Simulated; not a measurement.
## The substitutional impurity Nb_C in C (Fd-3m) at charge +1

How does the lattice of C (Fd-3m) respond to Nb_C at charge +1, and which states lie at the filling edge? The model is a cell of 128 host atoms with 1 C taken out and 1 Nb put in.

Main program and level: unnamed code; plane-wave PAW DFT, PBEsol; relaxation and single points of a defect supercell at fixed charge in a uniform background.

## 1. The structure

The cell holds 128 atoms: 127 C and 1 Nb. Its edges and angles: a = 10.052 Å, b = 10.052 Å, c = 10.052 Å, α = 60.0°, β = 60.0°, γ = 60.0°. It derives from C (space group Fd-3m). Nearest the centre at fractional (0.500, 0.500, 0.500): Nb85 at 0.00 Å, C86 at 1.54 Å, C54 at 1.54 Å, C78 at 1.54 Å, C84 at 1.54 Å, C53 at 2.51 Å, C55 at 2.51 Å, C83 at 2.51 Å. The cell carries charge +1.

Screening for the image-charge correction: ε∞ = 5.87, ε0 = 5.87, from a response run on this crystal (DFPT, PBEsol) at that run's own cell.

The cell's shortest repeat is 10.1 Å.

## 2. Relaxing the atoms, PBEsol

Each atom starts 0.05 Å or so off its site in a random direction: a symmetric start keeps its symmetry, and would miss off-centre moves and Jahn–Teller distortions. Forces are taken at one point at (¼, ¼, ¼). The cell holds 1 electron fewer than the neutral one, with a uniform background that keeps it neutral on the whole.

Contents of qp1.relax/input.yaml:

```yaml
crystal:
  lattice:
    - [0.0, 7.10752372, 7.10752372]
    - [7.10752372, 0.0, 7.10752372]
    - [7.10752372, 7.10752372, 0.0]
  atoms:
    - { symbol: C, position: [0.0, 0.0, 0.0] }
    - { symbol: C, position: [0.0625, 0.0625, 0.0625] }
[... 19 atom lines left out ...]
    - { symbol: C, position: [0.0625, 0.5625, 0.5625] }
[... 1 atom line left out ...]
    - { symbol: C, position: [0.0625, 0.5625, 0.8125] }
[... 21 atom lines left out ...]
    - { symbol: C, position: [0.3125, 0.3125, 0.5625] }
    - { symbol: C, position: [0.25, 0.25, 0.75] }
    - { symbol: C, position: [0.3125, 0.3125, 0.8125] }
[... 3 atom lines left out ...]
    - { symbol: C, position: [0.3125, 0.5625, 0.3125] }
    - { symbol: C, position: [0.25, 0.5, 0.5] }
    - { symbol: C, position: [0.3125, 0.5625, 0.5625] }
    - { symbol: C, position: [0.25, 0.5, 0.75] }
    - { symbol: C, position: [0.3125, 0.5625, 0.8125] }
[... 2 atom lines left out ...]
    - { symbol: C, position: [0.25, 0.75, 0.25] }
    - { symbol: C, position: [0.3125, 0.8125, 0.3125] }
    - { symbol: C, position: [0.25, 0.75, 0.5] }
    - { symbol: C, position: [0.3125, 0.8125, 0.5625] }
    - { symbol: C, position: [0.25, 0.75, 0.75] }
[... 6 atom lines left out ...]
    - { symbol: C, position: [0.5625, 0.0625, 0.5625] }
[... 1 atom line left out ...]
    - { symbol: C, position: [0.5625, 0.0625, 0.8125] }
[... 3 atom lines left out ...]
    - { symbol: C, position: [0.5625, 0.3125, 0.3125] }
    - { symbol: C, position: [0.5, 0.25, 0.5] }
    - { symbol: C, position: [0.5625, 0.3125, 0.5625] }
    - { symbol: C, position: [0.5, 0.25, 0.75] }
    - { symbol: C, position: [0.5625, 0.3125, 0.8125] }
[... 1 atom line left out ...]
    - { symbol: C, position: [0.5625, 0.5625, 0.0625] }
    - { symbol: C, position: [0.5, 0.5, 0.25] }
    - { symbol: C, position: [0.5625, 0.5625, 0.3125] }
    - { symbol: Nb, position: [0.5, 0.5, 0.5] }
    - { symbol: C, position: [0.5625, 0.5625, 0.5625] }
    - { symbol: C, position: [0.5, 0.5, 0.75] }
    - { symbol: C, position: [0.5625, 0.5625, 0.8125] }
[... 1 atom line left out ...]
    - { symbol: C, position: [0.5625, 0.8125, 0.0625] }
    - { symbol: C, position: [0.5, 0.75, 0.25] }
    - { symbol: C, position: [0.5625, 0.8125, 0.3125] }
    - { symbol: C, position: [0.5, 0.75, 0.5] }
    - { symbol: C, position: [0.5625, 0.8125, 0.5625] }
[... 7 atom lines left out ...]
    - { symbol: C, position: [0.8125, 0.0625, 0.5625] }
[... 4 atom lines left out ...]
    - { symbol: C, position: [0.75, 0.25, 0.25] }
    - { symbol: C, position: [0.8125, 0.3125, 0.3125] }
    - { symbol: C, position: [0.75, 0.25, 0.5] }
    - { symbol: C, position: [0.8125, 0.3125, 0.5625] }
    - { symbol: C, position: [0.75, 0.25, 0.75] }
[... 2 atom lines left out ...]
    - { symbol: C, position: [0.8125, 0.5625, 0.0625] }
    - { symbol: C, position: [0.75, 0.5, 0.25] }
    - { symbol: C, position: [0.8125, 0.5625, 0.3125] }
    - { symbol: C, position: [0.75, 0.5, 0.5] }
[... 5 atom lines left out ...]
    - { symbol: C, position: [0.75, 0.75, 0.25] }
[... 4 atom lines left out ...]
    - { symbol: C, position: [0.8125, 0.8125, 0.8125] }
  host:
    repeats: [4, 4, 4]
    atoms:
      - { symbol: C, position: [0.0, 0.0, 0.0] }
      - { symbol: C, position: [0.25, 0.25, 0.25] }
total_charge: 1
basis:
  ecutwfc: 420
  xc_grid: 2
hamiltonian:
  xc: pbesol
  pseudopotentials: { kind: paw, paw: { folder: soft_1 }, xc_functional: pbe }
kpoints:
  mp_grid: { grid: [1, 1, 1], shift: [0.25, 0.25, 0.25] }
scf:
  occupations: { method: fixed }
  max_iter: 60
output:
  forces: true
  charged_corrections:
    epsilon: 5.87
    static_epsilon: 5.87
    defect_position: [0.5, 0.5, 0.5]
relax:
  f_tol: 0.02
  max_steps: 80
  random_displacement: { amplitude: 0.05, seed: 8263 }
checkpoint:
  write: "../qp1.relax.run"
  compress: false
  write_wavefunctions: true
  write_every: 100000
```

The run is started by

```bash
$ dft run input.yaml --threads 4 --pin off --max-ram 15073MiB --backend cpu --events-out ev --progress --plain --runs-dir out
```

Numbers of over 12 decimals in the logs are rounded to 6 here.

Log:

```text
[... repeated set-up lines and file paths are left out, and long positions are rounded to six places ...]
Engine: dft, x86_64-unknown-linux-gnu
Pseudopotentials: kind: paw
Pseudopotential: C, paw, valence charge 4, recommended cutoff 420 eV (normal), soft_1/C.paw
Pseudopotential: Nb, paw, valence charge 13, recommended cutoff 420 eV (normal), soft_1/Nb.paw
Functional definition: PBEsol
  exchange = pbesol_x
  correlation = pbesol_c
Crystal: 128 atoms, lattice volume = 718.100 Å³
Basis set: ecut = 420 eV, 14163 PW (Γ), exchange–correlation on 144×144×144 points (8 copies of the dense FFT grid, shifted against one another)
Bands: 388, of which v1, the nominal top of the filled ones, is band 260 counted from 1 (259 counted from 0)
Symmetry: 1 space group operations
k-points: 1
Non-local potential: C, projectors of the file, l = 0: 2, l = 1: 2, l = 2: 1
Non-local potential: Nb, projectors of the file, l = 0: 3, l = 1: 2, l = 2: 2, l = 3: 1
PAW form: soft (Blöchl's): semilocal exchange-correlation on the pseudo side does not see the compensation charge
PAW frozen core: C, regenerated for the run's functional, and the local potential with it (the file was generated under x = pbe(κ = 0.804, μ = 0.219515), c = pbe(β = 0.066725))
PAW frozen core: Nb, regenerated for the run's functional, and the local potential with it (the file was generated under x = pbe(κ = 0.804, μ = 0.219515), c = pbe(β = 0.066725))
PAW one-centre angular grid: C, 110 points (default); XC on 64 Gauss nodes
PAW one-centre angular grid: Nb, 590 points (default); XC on 64 Gauss nodes
Initial density: superposition of atomic densities (chi_scale 0.1, normalization cell, long waves kept (reshape's long-wave potential 0.32 eV rms))
Initial wavefunctions: pseudopotential atomic-orbital guess
Functional: x = pbesol(κ = 0.804, μ = 0.123457), c = pbesol(β = 0.046)
SCF iter   1: F=—  HF=-35852.135692 eV  |F-HF|=—  |Δ(HF+E_count)|=         —  Δρ=1.52e-1  dr2=2.33e2  ethr=3.10e-3  ⟨swp⟩=4.0  Hψ=1309  notcnv=0  defer=126
preconditioner: auto → Resta (q_TF=auto, 2.585 Å⁻¹)  ε∞=4.4  [insulator: Δε(μ)=0.518 eV  Ē_g=17.017 eV  n_scr=180 (ndim 8)  ℏωp=31.4 eV  f_vac=0.000  ε∞_Penn≈4.4]
SCF iter   2: F=—  HF=-35810.950546 eV  |F-HF|=—  |Δ(HF+E_count)|=    4.12e1  Δρ=8.26e-2  dr2=3.96e1  ethr=3.10e-3  ⟨swp⟩=4.0  Hψ=670  notcnv=0  defer=126
SCF iter   3: F=—  HF=-35799.257921 eV  |F-HF|=—  |Δ(HF+E_count)|=    1.17e1  Δρ=3.81e-2  dr2=7.70e0  ethr=3.10e-3  ⟨swp⟩=3.0  Hψ=659  notcnv=0  defer=126
SCF iter   4: F=—  HF=-35796.679997 eV  |F-HF|=—  |Δ(HF+E_count)|=    2.58e0  Δρ=5.03e-3  dr2=3.21e-1  ethr=1.48e-3  ⟨swp⟩=3.0  Hψ=654  notcnv=0  defer=126
SCF iter   5: F=—  HF=-35796.662497 eV  |F-HF|=—  |Δ(HF+E_count)|=   1.75e-2  Δρ=1.57e-3  dr2=2.73e-2  ethr=6.17e-5  ⟨swp⟩=3.0  Hψ=527  notcnv=0  defer=126
SCF iter   6: F=—  HF=-35796.661214 eV  |F-HF|=—  |Δ(HF+E_count)|=   1.28e-3  Δρ=4.36e-4  dr2=1.27e-3  ethr=5.24e-6  ⟨swp⟩=2.0  Hψ=658  notcnv=0  defer=126
SCF iter   7: F=—  HF=-35796.660348 eV  |F-HF|=—  |Δ(HF+E_count)|=   8.66e-4  Δρ=9.78e-5  dr2=8.96e-5  ethr=2.45e-7  ⟨swp⟩=2.0  Hψ=513  notcnv=0  defer=126
SCF iter   8: F=-35796.660329 eV  HF=-35796.660333 eV  |F-HF|=4.85e-6  |Δ(HF+E_count)|=   1.45e-5  Δρ=2.14e-5  dr2=6.15e-6  ethr=1.92e-9  ⟨swp⟩=4.0  Hψ=1040  notcnv=0
SCF 1 converged in 8 iterations: F = -35796.660329 eV  dr2 = 6.15e-6
  greatest PAW one-centre occupation: 0.998 electrons in one spin orbital (limit 2), on the Nb atom at site 84 (counted from 0), in its partial waves of l = 0
relax step   1: F+E_penalty+E_count = -35796.66032863 eV  Δ(F+E_penalty+E_count) = +0.000e0 eV  max|allowed force component| = 2.037e1 eV/Å  Δτ_max = 0.0000 Å  (8 SCF iters, dr2 threshold 1.00e-5 eV, accepted)
[... the SCF cycles and remarks between the steps are left out from here to the last step ...]
relax step   2: F+E_penalty+E_count = -35816.14724700 eV  Δ(F+E_penalty+E_count) = -1.949e1 eV  max|allowed force component| = 7.406e0 eV/Å  Δτ_max = 0.1969 Å  (6 SCF iters, dr2 threshold 1.00e-4 eV, accepted)
relax step   3: F+E_penalty+E_count = -35820.39618576 eV  Δ(F+E_penalty+E_count) = -4.249e0 eV  max|allowed force component| = 3.062e0 eV/Å  Δτ_max = 0.2000 Å  (5 SCF iters, dr2 threshold 1.00e-4 eV, accepted)
relax step   4: F+E_penalty+E_count = -35821.28105139 eV  Δ(F+E_penalty+E_count) = -8.849e-1 eV  max|allowed force component| = 1.572e0 eV/Å  Δτ_max = 0.2000 Å  (5 SCF iters, dr2 threshold 1.00e-4 eV, accepted)
relax step   5: F+E_penalty+E_count = -35821.36063755 eV  Δ(F+E_penalty+E_count) = -7.959e-2 eV  max|allowed force component| = 2.223e0 eV/Å  Δτ_max = 0.2000 Å  (5 SCF iters, dr2 threshold 1.00e-4 eV, accepted)
relax step   6: F+E_penalty+E_count = -35821.50041691 eV  Δ(F+E_penalty+E_count) = -1.398e-1 eV  max|allowed force component| = 9.985e-2 eV/Å  Δτ_max = 0.0739 Å  (4 SCF iters, dr2 threshold 1.00e-4 eV, accepted)
relax step   7: F+E_penalty+E_count = -35821.50274670 eV  Δ(F+E_penalty+E_count) = -2.330e-3 eV  max|allowed force component| = 2.219e-2 eV/Å  Δτ_max = 0.0036 Å  (5 SCF iters, dr2 threshold 6.23e-7 eV, accepted)
SCF iter   1: F=—  HF=-35821.503585 eV  |F-HF|=—  |Δ(HF+E_count)|=         —  Δρ=9.80e-5  dr2=5.88e-5  ethr=9.85e-8  ⟨swp⟩=4.0  Hψ=721  notcnv=0  defer=126
SCF iter   2: F=—  HF=-35821.502856 eV  |F-HF|=—  |Δ(HF+E_count)|=   7.29e-4  Δρ=4.46e-5  dr2=8.28e-6  ethr=1.13e-8  ⟨swp⟩=2.0  Hψ=445  notcnv=0  defer=120
SCF iter   3: F=—  HF=-35821.502854 eV  |F-HF|=—  |Δ(HF+E_count)|=   2.68e-6  Δρ=1.01e-5  dr2=4.83e-7  ethr=1.59e-9  ⟨swp⟩=2.0  Hψ=525  notcnv=0  defer=120
SCF iter   4: F=-35821.502853 eV  HF=-35821.502853 eV  |F-HF|=2.08e-8  |Δ(HF+E_count)|=   1.18e-7  Δρ=2.28e-6  dr2=3.87e-8  ethr=1.92e-11  ⟨swp⟩=4.0  Hψ=964  notcnv=0
SCF 8 converged in 4 iterations: F = -35821.502853 eV  dr2 = 3.87e-8
relax step   8: F+E_penalty+E_count = -35821.50285346 eV  Δ(F+E_penalty+E_count) = -1.068e-4 eV  max|allowed force component| = 5.080e-3 eV/Å  Δτ_max = 0.0007 Å  (4 SCF iters, accepted)
NSCF: frozen V_eff on 1 k-points
the band table was solved once a step of the walk had ended and its energy, with any forces and stress, was formed, with the checks that follow a solve (1806 applications of the Hamiltonian). They found nothing against the state; [...]
SCF converged after 4 iterations
Free energy (F): -35821.502853 eV
Harris-Foulkes:  -35821.502853 eV  (|F-HF|=2.08e-8)
Internal energy: -35821.502853 eV  (E = F + TS)
E sigma→0 (E₀):  -35821.502853 eV
Fermi energy:    13.720317 eV
--- Per-component energies (eV) ---
  E_band       = 2309.432545
  E_kinetic    = 11858.071671
  E_local      = -7676.396152  (includes V_loc(G=0)·N_el)
  E_nonlocal   = 3020.202754
  E_hartree    = 1951.218666
  E_xc         = -6198.187885
  E_vxc        = -7675.624528  (∫ρ·V_xc dr)
  E_paw        = -15234.839434  (= ΣΔE_a)
  E_vpaw       = -1119.258412  (= ΣTr[D̂ρ^β])
  E_aug_tail   = 0.002641  (compensation charges beyond the density's cutoff)
  E_ewald      = -23544.443586
  E_core_change = 2.868471  (= ΣΔE_core)
  E_smearing   = -0.000000  (= −TS)
  E_closure    = -0.000000  (closes the sum)
  E_deformation_potential = 22.292421  (in the stress; not in F)
  Σ components = -35821.502853   (vs F -35821.502853, Δ=0.00e0)
--- Forces (eV/Å), atoms counted from 1 ---
  atom   1  C      0.00004150     0.00019696    -0.00004497
  atom   2  C     -0.00025231    -0.00042860     0.00031014
  [... 50 atoms left out ...]
  atom  53  C      0.00137896     0.00181321     0.00107222
  atom  54  C     -0.00508026    -0.00404618    -0.00203904
  atom  55  C      0.00005500     0.00435229    -0.00002811
  [... 5 atoms left out ...]
  atom  61  C      0.00199090    -0.00019185     0.00227101
  [... 16 atoms left out ...]
  atom  78  C     -0.00347001    -0.00483087    -0.00250448
  atom  79  C      0.00326054     0.00094142    -0.00032023
  [... 4 atoms left out ...]
  atom  84  C     -0.00076825    -0.00204000    -0.00189374
  atom  85  Nb    -0.00114427    -0.00103785    -0.00176156
  atom  86  C     -0.00004894     0.00126063     0.00178215
  atom  87  C     -0.00123829    -0.00102159     0.00199598
  [... 41 atoms left out ...]
  max |Σ_I F_I| component: 2.34e-5 eV/Å
--- Charged-cell corrections in eV (Makov–Payne, q = +1.000 e, ε = 5.870) ---
  F (periodic)     = -35821.502853  (uncorrected; the corrections below are reported, never added to it)
  E_corr1          = +0.395605  (monopole, q²α_M/2εL)
  F Makov-Payne    = -35821.107249  (F + E_corr1; no measured alignment; for a localised charge, not one spread in a band: unchecked)
  no potential alignment in this run, which stands beside a crystal: run the host's input off dft write-host-input, and read the two finished runs by dft place-levels (neither reads a slab, a wire or a sheet, whose cell leaves a vacuum)
--- Band table (eV) ---
  k-point 0: bands = ["-40.1111", "-16.9773", "-16.9773", "-16.7878", [... 380 left out ...] "24.7028", "24.7685", "24.7685", "24.8376"]
--- Relaxed structure (8 steps of the walk, 8 accepted, 0 SCFs on fresh bases) ---
  F+E_penalty+E_count = -35821.50285346 eV   max|allowed force component| = 5.080e-3 eV/Å
  atoms:
    - { symbol: C, position: [-7.58211433351163e-5, 0.000557, 0.000474] }
    - { symbol: C, position: [0.062437, 0.063068, 0.062989] }
    [... 50 atoms left out ...]
    - { symbol: C, position: [0.239932, 0.503551, 0.503468] }
    - { symbol: C, position: [0.266933, 0.584153, 0.584073] }
    - { symbol: C, position: [0.240786, 0.502062, 0.759132] }
    [... 5 atoms left out ...]
    - { symbol: C, position: [0.240797, 0.759213, 0.501971] }
    [... 16 atoms left out ...]
    - { symbol: C, position: [0.583523, 0.267563, 0.584070] }
    - { symbol: C, position: [0.501425, 0.241425, 0.759129] }
    [... 4 atoms left out ...]
    - { symbol: C, position: [0.583521, 0.584147, 0.267475] }
    - { symbol: Nb, position: [0.478944, 0.479574, 0.479492] }
    - { symbol: C, position: [0.564535, 0.565175, 0.565093] }
    - { symbol: C, position: [0.499166, 0.499802, 0.750439] }
    [... 41 atoms left out ...]
```

Wall time 76 s (4 threads of Intel Xeon 6975P-C (Granite Rapids), shared host); peak memory 2 GiB.

Step by step:

```tsv
step	energy less that of the first step (eV)	largest force component (eV/Å)
1	0.0000	20.3708
2	-19.4869	7.4065
3	-23.7359	3.0622
4	-24.6207	1.5722
5	-24.7003	2.2227
6	-24.8401	0.0998
7	-24.8424	0.0222
8	-24.8425	0.0051
```

The atoms that moved most (Å, from the sites as typed, ahead of the random displacement, the mean shift of all atoms taken out):

```tsv
atom	dx	dy	dz	length
Nb85	-0.295	-0.295	-0.295	0.511
C84	-0.170	-0.170	0.303	0.387
C78	-0.170	0.303	-0.170	0.387
C54	0.303	-0.170	-0.170	0.387
C115	-0.051	0.000	0.076	0.091
C55	0.076	0.000	-0.051	0.091
C91	0.000	-0.051	0.076	0.091
C109	-0.051	0.076	0.000	0.091
```

The largest force component ends at 0.0051 eV/Å, within the tolerance of 0.02 eV/Å. The energy fell by 24.84 eV, counted from the randomly displaced start.

Neighbours of Nb85 at the end:

```tsv
atom	distance (Å)
C78	1.837
C54	1.837
C84	1.837
C86	2.108
C53	2.188
C83	2.188
C77	2.188
C52	2.523
C76	2.523
C46	2.524
```

(Continued in part 2 of 2.)

[Logs are printed without paths, hosts, clocks, repeated set-up lines and the standing remarks that a program may print on its own settings, such as how far it seeks lower states.]

[Hosts, paths, dates, database ids (printed as entryN), source tags and the programs' standing remarks are cut or masked in the printed files.]

[A defect's name tells the site on which it was built; relaxed atoms can leave that site.]

[For some hosts the program warned that the k-mesh of the response run may be too coarse for force constants and the static dielectric constant; such warnings are not shown here.]
